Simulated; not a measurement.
**Tc of PW (Pnma) from its phonons**

Aim: the phonon-mediated transition temperature of PW (Pnma) at ambient pressure, over a range of μ*. The cell shown first is a relaxed one, from steps not shown here.

Method: DFT PBEsol, scalar-relativistic, plane waves, PAW; PAW set soft_1.

Experimental background.

“Superconductivity in the WP single crystal” (2019, arxiv:1901.04662) reports for WP, by electrical resistivity and AC susceptibility (needle-like single crystal grown by chemical vapor transport): superconducting transition temperature (bulk superconducting transition) 0.84 K.

### Step 1. The cell after earlier relaxation steps

The structure is orthorhombic, space group Pnma (No. 62). The conventional cell has a = 5.688 Å, b = 3.227 Å, c = 6.223 Å, α = 90.00°, β = 90.00°, γ = 90.00°. Nearest to P lie 6 W at 2.46 to 2.53 Å and 2 P at 2.74 Å. W has 6 P at 2.46 to 2.53 Å nearest. Farther neighbours are not listed.

### Step 2. Resistivity: q 2×2×1, k 4×8×4, scattering 8×12×8

The run that gives the couplings also evaluates McMillan's and Allen and Dynes's formulas and, where asked, the Eliashberg equations, over a range of μ*.

input.yaml reads:

```yaml
crystal:
  lattice:
    - [5.6878413114, 0.0, 0.0]
    - [0.0, 3.2266436472, 0.0]
    - [0.0, 0.0, 6.2228042978]
  atoms:
    - { symbol: P, position: [0.8182975838, 0.75, 0.5649239876] }
    - { symbol: P, position: [0.1817024162, 0.25, 0.4350760124] }
    - { symbol: P, position: [0.6817024162, 0.25, 0.0649239876] }
    - { symbol: P, position: [0.3182975838, 0.75, 0.9350760124] }
    - { symbol: W, position: [-0.0132853042, 0.75, 0.1880296913] }
    - { symbol: W, position: [0.0132853042, 0.25, 0.8119703087] }
    - { symbol: W, position: [0.5132853042, 0.25, 0.6880296913] }
    - { symbol: W, position: [0.4867146958, 0.75, 0.3119703087] }
kpoints:
  mp_grid: { grid: [4, 8, 4] }
hamiltonian:
  xc: pbesol
  pseudopotentials: { kind: paw, paw: { folder: soft_1 }, xc_functional: pbe }
scf:
  occupations: { method: methfessel_paxton, width: 0.2 }
output:
  eigenvalues: true
phonons:
  method: dfpt
  qmesh: [2, 2, 1]
  temperatures: { t_max: 1000, t_step: 50 }
  qpath:
    path:
      - [[0.0, 0.0, 0.0], [0.5, 0.0, 0.0], [0.5, 0.5, 0.0], [0.0, 0.5, 0.0], [0.0, 0.0, 0.0], [0.0, 0.0, 0.5], [0.5, 0.0, 0.5], [0.5, 0.5, 0.5], [0.0, 0.5, 0.5], [0.0, 0.0, 0.5]]
      - [[0.5, 0.0, 0.0], [0.5, 0.0, 0.5]]
      - [[0.0, 0.5, 0.0], [0.0, 0.5, 0.5]]
      - [[0.5, 0.5, 0.0], [0.5, 0.5, 0.5]]
    npoints: 10
  electrical_resistivity:
    mesh: [8, 12, 8]
    temperatures: [20.0, 50.0, 80.0, 100.0, 150.0, 200.0, 273.0, 300.0, 400.0, 500.0, 600.0, 800.0]
  superconductivity: { mesh: [8, 12, 8] }
```

Run with:

```
dft run input.yaml --threads 8 --pin off --max-ram 20480MiB --backend cpu --events-out ev --progress --plain --runs-dir out
```

Numbers of over 12 decimals in the logs are rounded to 6 here.

What it wrote:

```text
Engine: dft, aarch64-unknown-linux-gnu
Pseudopotentials: kind: paw
Pseudopotential: P, paw, valence charge 5, recommended cutoff 420 eV (normal), soft_1/P.paw
Pseudopotential: W, paw, valence charge 14, recommended cutoff 420 eV (normal), soft_1/W.paw
Functional definition: PBEsol
  exchange = pbesol_x
  correlation = pbesol_c
Crystal: 8 atoms, lattice volume = 114.205 Å³
Basis set: ecut = 420 eV, 2241 PW (Γ), exchange–correlation on 80×48×96 points (8 copies of the dense FFT grid, shifted against one another)
Bands: 46, of which v1, the nominal top of the filled ones, is band 38 counted from 1 (37 counted from 0)
Symmetry: 8 space group operations
k-points: 45 of 128
Non-local potential: P, projectors of the file, l = 0: 2, l = 1: 2, l = 2: 1
Non-local potential: W, projectors of the file, l = 0: 3, l = 1: 2, l = 2: 2, l = 3: 1
PAW form: soft (Blöchl's): semilocal exchange-correlation on the pseudo side does not see the compensation charge
PAW frozen core: P, regenerated for the run's functional, and the local potential with it (the file was generated under x = pbe(κ = 0.804, μ = 0.219515), c = pbe(β = 0.066725))
PAW frozen core: W, regenerated for the run's functional, and the local potential with it (the file was generated under x = pbe(κ = 0.804, μ = 0.219515), c = pbe(β = 0.066725))
PAW one-centre angular grid: P, 110 points (default); XC on 64 Gauss nodes
PAW one-centre angular grid: W, 590 points (default); XC on 64 Gauss nodes
Initial density: superposition of atomic densities (chi_scale 0.1, normalization cell, long waves kept (reshape's long-wave potential 0.00 eV rms))
Initial wavefunctions: pseudopotential atomic-orbital guess
Functional: x = pbesol(κ = 0.804, μ = 0.123457), c = pbesol(β = 0.046)
SCF iter   1: F=—  HF=-43995.174199 eV  |F-HF|=—  |Δ(HF+E_count)|=         —  Δρ=5.07e-2  dr2=2.71e0  ethr=3.10e-3  ⟨swp⟩=5.9  Hψ=8774  notcnv=0
preconditioner: auto → Kerker (q_TF=auto, 2.549 Å⁻¹)  [metal: Δε(μ)=0.082 eV  Ē_g=7.487 eV  σ=0.200 eV  W_gap=0.33  n_scr=38 (ndim 8)  ℏωp=23.0 eV  f_vac=0.000  D(μ)=3.78/eV (n_scr^D=30)]
SCF iter   2: F=—  HF=-43994.519419 eV  |F-HF|=—  |Δ(HF+E_count)|=   6.55e-1  S|Δr|=    0.00e0  Δρ=2.95e-2  dr2=8.54e-1  ethr=3.10e-3  ⟨swp⟩=2.0  Hψ=2662  notcnv=0  defer=71
SCF iter   3: F=—  HF=-43994.224477 eV  |F-HF|=—  |Δ(HF+E_count)|=   2.95e-1  S|Δr|=    0.00e0  Δρ=3.60e-3  dr2=1.83e-2  ethr=1.12e-3  ⟨swp⟩=2.4  Hψ=3405  notcnv=0  defer=71
SCF iter   4: F=—  HF=-43994.221853 eV  |F-HF|=—  |Δ(HF+E_count)|=   2.62e-3  S|Δr|=    0.00e0  Δρ=8.10e-4  dr2=9.03e-4  ethr=2.41e-5  ⟨swp⟩=2.0  Hψ=2852  notcnv=0  defer=71
SCF iter   5: F=—  HF=-43994.221776 eV  |F-HF|=—  |Δ(HF+E_count)|=   7.71e-5  S|Δr|=    0.00e0  Δρ=2.16e-4  dr2=5.96e-5  ethr=1.19e-6  ⟨swp⟩=2.2  Hψ=2987  notcnv=0  defer=71
SCF iter   6: F=—  HF=-43994.221763 eV  |F-HF|=—  |Δ(HF+E_count)|=   1.36e-5  S|Δr|=    0.00e0  Δρ=2.56e-5  dr2=5.63e-7  ethr=7.84e-8  ⟨swp⟩=2.0  Hψ=2866  notcnv=0  defer=71
SCF iter   7: F=—  HF=-43994.221764 eV  |F-HF|=—  |Δ(HF+E_count)|=   1.89e-6  S|Δr|=    0.00e0  Δρ=4.11e-6  dr2=1.30e-8  ethr=7.40e-10  ⟨swp⟩=2.0  Hψ=3026  notcnv=0  defer=71
SCF iter   8: F=—  HF=-43994.221764 eV  |F-HF|=—  |Δ(HF+E_count)|=   2.14e-9  S|Δr|=    0.00e0  Δρ=6.71e-7  dr2=6.09e-10  ethr=1.71e-11  ⟨swp⟩=2.3  Hψ=3092  notcnv=0  defer=71
SCF iter   9: F=—  HF=-43994.221764 eV  |F-HF|=—  |Δ(HF+E_count)|=  5.09e-11  S|Δr|=    0.00e0  Δρ=1.07e-7  dr2=1.45e-11  ethr=1.00e-12  ⟨swp⟩=2.0  Hψ=2719  notcnv=0  defer=71
SCF iter  10: F=-43994.221764 eV  HF=-43994.221764 eV  |F-HF|=1.46e-11  |Δ(HF+E_count)|=  7.28e-12  S|Δr|=    0.00e0  Δρ=1.94e-8  dr2=4.26e-13  ethr=1.00e-12  ⟨swp⟩=11.3  Hψ=9467  notcnv=0
SCF 1 converged in 10 iterations: F = -43994.221764 eV  dr2 = 4.26e-13
  greatest PAW one-centre occupation: 0.999 electrons in one spin orbital (limit 2), on the W atom at site 7 (counted from 0), in its partial waves of l = 0
phonons: the bands overlap, so this run is a metal and interpolates without the dipole-dipole term. If the crystal is really an insulator or semiconductor, its LO-TO splitting is missing
NSCF: frozen V_eff on 45 k-points
NSCF: frozen V_eff on 50 k-points
DFPT response loops at q = (0, 0, 0) (fractional): preconditioner auto → Kerker (q_TF=auto, 2.549 Å⁻¹) (partly filled bands, converged f_vac=0.000); β = 1.00, the filter's whole step (`scf.mixing.beta` (0.50) is not read by the response loops under this deck's `scf.mixing.preconditioner`; to damp them name `kerker` or `kerker_dos`, under which they read `scf.mixing.beta`, and type it under 1.00, their step now; both keys bind the ground state too); Broyden in place of MSR1
NSCF: frozen V_eff on 100 k-points
DFPT response loops at q = (0, -0.5, 0) (fractional): mixed as the last ones told, above
NSCF: frozen V_eff on 100 k-points
DFPT response loops at q = (-0.5, 0, 0) (fractional): mixed as the last ones told, above
NSCF: frozen V_eff on 100 k-points
DFPT response loops at q = (-0.5, -0.5, 0) (fractional): mixed as the last ones told, above
SCF iter   1: F=—  HF=-43995.174199 eV  |F-HF|=—  |Δ(HF+E_count)|=         —  Δρ=5.07e-2  dr2=2.71e0  ethr=3.10e-3  ⟨swp⟩=5.9  Hψ=8774  notcnv=0
SCF iter   2: F=—  HF=-43994.519419 eV  |F-HF|=—  |Δ(HF+E_count)|=   6.55e-1  S|Δr|=    0.00e0  Δρ=2.95e-2  dr2=8.54e-1  ethr=3.10e-3  ⟨swp⟩=2.0  Hψ=2662  notcnv=0  defer=71
SCF iter   3: F=—  HF=-43994.224477 eV  |F-HF|=—  |Δ(HF+E_count)|=   2.95e-1  S|Δr|=    0.00e0  Δρ=3.60e-3  dr2=1.83e-2  ethr=1.12e-3  ⟨swp⟩=2.4  Hψ=3405  notcnv=0  defer=71
SCF iter   4: F=—  HF=-43994.221853 eV  |F-HF|=—  |Δ(HF+E_count)|=   2.62e-3  S|Δr|=    0.00e0  Δρ=8.10e-4  dr2=9.03e-4  ethr=2.41e-5  ⟨swp⟩=2.0  Hψ=2852  notcnv=0  defer=71
SCF iter   5: F=—  HF=-43994.221776 eV  |F-HF|=—  |Δ(HF+E_count)|=   7.71e-5  S|Δr|=    0.00e0  Δρ=2.16e-4  dr2=5.96e-5  ethr=1.19e-6  ⟨swp⟩=2.2  Hψ=2987  notcnv=0  defer=71
SCF iter   6: F=—  HF=-43994.221763 eV  |F-HF|=—  |Δ(HF+E_count)|=   1.36e-5  S|Δr|=    0.00e0  Δρ=2.56e-5  dr2=5.63e-7  ethr=7.84e-8  ⟨swp⟩=2.0  Hψ=2866  notcnv=0  defer=71
SCF iter   7: F=—  HF=-43994.221764 eV  |F-HF|=—  |Δ(HF+E_count)|=   1.89e-6  S|Δr|=    0.00e0  Δρ=4.11e-6  dr2=1.30e-8  ethr=7.40e-10  ⟨swp⟩=2.0  Hψ=3026  notcnv=0  defer=71
SCF iter   8: F=—  HF=-43994.221764 eV  |F-HF|=—  |Δ(HF+E_count)|=   2.14e-9  S|Δr|=    0.00e0  Δρ=6.71e-7  dr2=6.09e-10  ethr=1.71e-11  ⟨swp⟩=2.3  Hψ=3092  notcnv=0  defer=71
SCF iter   9: F=—  HF=-43994.221764 eV  |F-HF|=—  |Δ(HF+E_count)|=  5.09e-11  S|Δr|=    0.00e0  Δρ=1.07e-7  dr2=1.45e-11  ethr=1.00e-12  ⟨swp⟩=2.0  Hψ=2719  notcnv=0  defer=71
[...]
mean free path at 50 K (of a tensor a third of its trace): 146 nm by what each carries, 120 by the Fermi surface alone
  Hall coefficient in a weak field at 50 K (a third of the trace): -1.095e-10 m³/C (how far it moves between the two finest meshes is not known); by each state's relaxation time: -1.067e-10 m³/C; by a constant relaxation time: -1.443e-10 m³/C
  mean free path at 80 K (of a tensor a third of its trace): 39.2 nm by what each carries, 34.3 by the Fermi surface alone
  Hall coefficient in a weak field at 80 K (a third of the trace): -9.790e-11 m³/C (how far it moves between the two finest meshes is not known); by each state's relaxation time: -8.845e-11 m³/C; by a constant relaxation time: -1.451e-10 m³/C
  mean free path at 100 K (of a tensor a third of its trace): 24.6 nm by what each carries, 22.0 by the Fermi surface alone
  Hall coefficient in a weak field at 100 K (a third of the trace): -9.469e-11 m³/C (how far it moves between the two finest meshes is not known); by each state's relaxation time: -8.428e-11 m³/C; by a constant relaxation time: -1.454e-10 m³/C
  mean free path at 150 K (of a tensor a third of its trace): 12.3 nm by what each carries, 11.3 by the Fermi surface alone
  Hall coefficient in a weak field at 150 K (a third of the trace): -9.230e-11 m³/C (how far it moves between the two finest meshes is not known); by each state's relaxation time: -8.169e-11 m³/C; by a constant relaxation time: -1.459e-10 m³/C
  mean free path at 200 K (of a tensor a third of its trace): 8.19 nm by what each carries, 7.62 by the Fermi surface alone
  Hall coefficient in a weak field at 200 K (a third of the trace): -9.226e-11 m³/C (how far it moves between the two finest meshes is not known); by each state's relaxation time: -8.182e-11 m³/C; by a constant relaxation time: -1.464e-10 m³/C
  mean free path at 273 K (of a tensor a third of its trace): 5.53 nm by what each carries, 5.18 by the Fermi surface alone
  Hall coefficient in a weak field at 273 K (a third of the trace): -9.274e-11 m³/C (how far it moves between the two finest meshes is not known); by each state's relaxation time: -8.249e-11 m³/C; by a constant relaxation time: -1.471e-10 m³/C
  mean free path at 300 K (of a tensor a third of its trace): 4.95 nm by what each carries, 4.64 by the Fermi surface alone
  Hall coefficient in a weak field at 300 K (a third of the trace): -9.287e-11 m³/C (how far it moves between the two finest meshes is not known); by each state's relaxation time: -8.267e-11 m³/C; by a constant relaxation time: -1.473e-10 m³/C
  mean free path at 400 K (of a tensor a third of its trace): 3.58 nm by what each carries, 3.37 by the Fermi surface alone
  Hall coefficient in a weak field at 400 K (a third of the trace): -9.282e-11 m³/C (how far it moves between the two finest meshes is not known); by each state's relaxation time: -8.278e-11 m³/C; by a constant relaxation time: -1.474e-10 m³/C
  mean free path at 500 K (of a tensor a third of its trace): 2.81 nm by what each carries, 2.65 by the Fermi surface alone
  Hall coefficient in a weak field at 500 K (a third of the trace): -9.191e-11 m³/C (how far it moves between the two finest meshes is not known); by each state's relaxation time: -8.199e-11 m³/C; by a constant relaxation time: -1.464e-10 m³/C
  mean free path at 600 K (of a tensor a third of its trace): 2.32 nm by what each carries, 2.18 by the Fermi surface alone
  Hall coefficient in a weak field at 600 K (a third of the trace): -9.027e-11 m³/C (how far it moves between the two finest meshes is not known); by each state's relaxation time: -8.046e-11 m³/C; by a constant relaxation time: -1.443e-10 m³/C
  mean free path at 800 K (of a tensor a third of its trace): 1.71 nm by what each carries, 1.61 by the Fermi surface alone
  Hall coefficient in a weak field at 800 K (a third of the trace): -8.546e-11 m³/C (how far it moves between the two finest meshes is not known); by each state's relaxation time: -7.592e-11 m³/C; by a constant relaxation time: -1.370e-10 m³/C
  the resistivity times a path that all electrons share, by the Fermi surface of the deck's mesh alone (a third of the trace): 1.864e-15 Ω·m²
  not converged in the mesh (λ; λ_tr; the resistivity at 20 K by 31.39 %; the resistivity at 50 K by 42.40 %; the resistivity at 80 K by 44.71 %; the resistivity at 100 K by 45.06 %; the resistivity at 150 K by 44.63 %; the resistivity at 200 K by 43.36 %; the resistivity at 273 K by 41.03 %; the resistivity at 300 K by 40.16 %; the resistivity at 400 K by 37.34 %; the resistivity at 500 K by 35.15 %; the resistivity [...]
  vibrations of 4 cells: unjudged by the run; compare a larger repeat
  the changes of the potential over all sites missed a rigid shift's by 0.00 % (the site terms' by 0.08 %)
  between the force constants' wavevectors the phonons are obtained by Fourier interpolation alone: along a vector of fewer than three repeats the shortest translation of the supercell is 6.223 Å, and under 7.500 Å the phonon self-energy is left out by default: enlarge phonons.supercell (under dfpt, phonons.qmesh)
--- Superconductivity: potentials and phonons of a 2×2×1 supercell ---
           mesh         λ    ħω_log (meV)  μ* declared at (meV)
         8×12×8    0.4139          19.582               25.019
          4×6×4    0.4792          19.750               25.204
  λ by the species' shares of the modes' patterns: P 0.1048, W 0.3091
  with the Fermi level up to 53.0 meV (the hardest mode) off, states and modes as they are: density of states 1.5055 to 1.5925 /eV of one spin and cell, λ 0.4130 to 0.4403
  transition temperature on the deck's mesh (K), isotropic and anisotropic, restricted to the Fermi surface (FSR) and over the full bandwidth (FBW), and the last with the density of states resolved in a narrower window:
        μ*   McMillan   Allen–Dynes      iso. FSR      iso. FBW    aniso. FSR    aniso. FBW  narrow window
      0.08      1.735         1.768         1.590         1.593         1.682         1.684          1.684
      0.10      1.152         1.172         1.029         1.031         1.107         1.109          1.109
      0.12      0.708         0.719         0.620         0.623         0.683         0.686          0.685
      0.13      0.535         0.543         0.466         0.469         0.522         0.525          0.524
      0.14      0.392         0.398         0.342         0.345         0.390         0.393          0.392
      0.16      0.189         0.192         0.168         0.171         0.201         0.205          0.203
      0.20      0.022         0.023    none_found    none_found    none_found    none_found     none_found
  none_found: no transition down to 0.1 K
  isotope coefficients −∂ln Tc/∂ln M under μ* = 0.13, the force constants as they are, of the isotropic transitions restricted to the Fermi surface and over the full bandwidth: P -0.057 and -0.057, W 0.305 and 0.306
  gaps at the Fermi level over the full bandwidth under μ* = 0.1, 0.277 K: 0.110 to 0.227 meV
  gaps at the Fermi level over the full bandwidth under μ* = 0.13, 0.131 K: 0.047 to 0.111 meV
  gaps at the Fermi level over the full bandwidth under μ* = 0.16, 0.051 K: 0.016 to 0.045 meV
  not converged in the mesh (λ, the transition temperature): between neighbouring meshes, the two finest first, λ moves by 15.78 % and the anisotropic transition temperature over the full bandwidth at μ* = 0.13 by 138.61 %; converged means that the two finest part by at most 2.00 % and 5.00 %
  vibrations of 4 cells: unjudged by the run; compare a larger repeat
  the changes of the potential over all sites missed a rigid shift's by 0.00 % (the site terms' by 0.08 %)
  between the force constants' wavevectors the phonons are obtained by Fourier interpolation alone: along a vector of fewer than three repeats the shortest translation of the supercell is 6.223 Å, and under 7.500 Å the phonon self-energy is left out by default: enlarge phonons.supercell (under dfpt, phonons.qmesh)
[key lines of the parts left out:]
SCF converged after 10 iterations
Free energy (F): -43994.221764 eV
Fermi energy:    18.255470 eV
```

The job ended after 4.5 min (8 threads of Arm Neoverse V1, shared host; peak memory 2.6 GiB; 33 min of CPU time).

The column dr2 measures how far the density is from self-consistency, as an energy; F and HF (Harris–Foulkes) agree once it is small.

Numbers from this step:

- volume per atom: 14.28 Å³/atom
- metallic on mesh: yes
- gap on the k-mesh: 0 eV
- zero point energy: 0.3684 eV/cell
- share of imaginary modes in the plain interpolation between solved wavevectors: 0
- highest frequency, solved or plainly interpolated: 427.7 cm⁻¹
- Debye temperature (second moment): 510 K
- resistivity at 300 K: 40.64 μΩ cm, mean of the axes
- coupling constant λ: 0.4139
- density of states at the Fermi level: 1.506 states/eV a spin and cell
- log mean phonon energy ħω_log: 19.58 meV
- transport coupling constant λ_tr: 0.4124, 0.429, 0.4235 (xx, yy, zz)
- Drude plasma energy: 4.273, 3.564, 2.844 eV (xx, yy, zz)
- resistivity times mean free path: 12.53, 17.48, 25.9 × 10⁻¹⁶ Ω m² (xx, yy, zz)
- second-moment phonon energy ħω₂: 25.02 meV

An empty cell: under 1 mK by a formula, or no transition down to the floor of the Eliashberg search. Transition temperatures:

```tsv
μ*	McMillan Tc (K)	Allen–Dynes Tc (K)	isotropic Fermi-surface Tc (K)	isotropic full bandwidth Tc (K)	anisotropic Fermi-surface Tc (K)	anisotropic full bandwidth Tc (K)	anisotropic narrow window Tc (K)
0.08	1.74	1.77	1.59	1.59	1.68	1.68	1.68
0.1	1.15	1.17	1.03	1.03	1.11	1.11	1.11
0.12	0.708	0.719	0.62	0.623	0.683	0.686	0.685
0.13	0.535	0.543	0.466	0.469	0.522	0.525	0.524
0.14	0.392	0.398	0.342	0.345	0.39	0.393	0.392
0.16	0.189	0.192	0.168	0.171	0.201	0.205	0.203
0.2	0.0223	0.0226	-	-	-	-	-
```

(Continued in part 2 of 2.)

[Logs are printed without paths, hosts, clocks, repeated set-up lines and the standing remarks that a program may print on its own settings, such as how far it seeks lower states.]

[Hosts, paths, dates, database ids (printed as entryN), source tags and the programs' standing remarks are cut or masked in the printed files.]
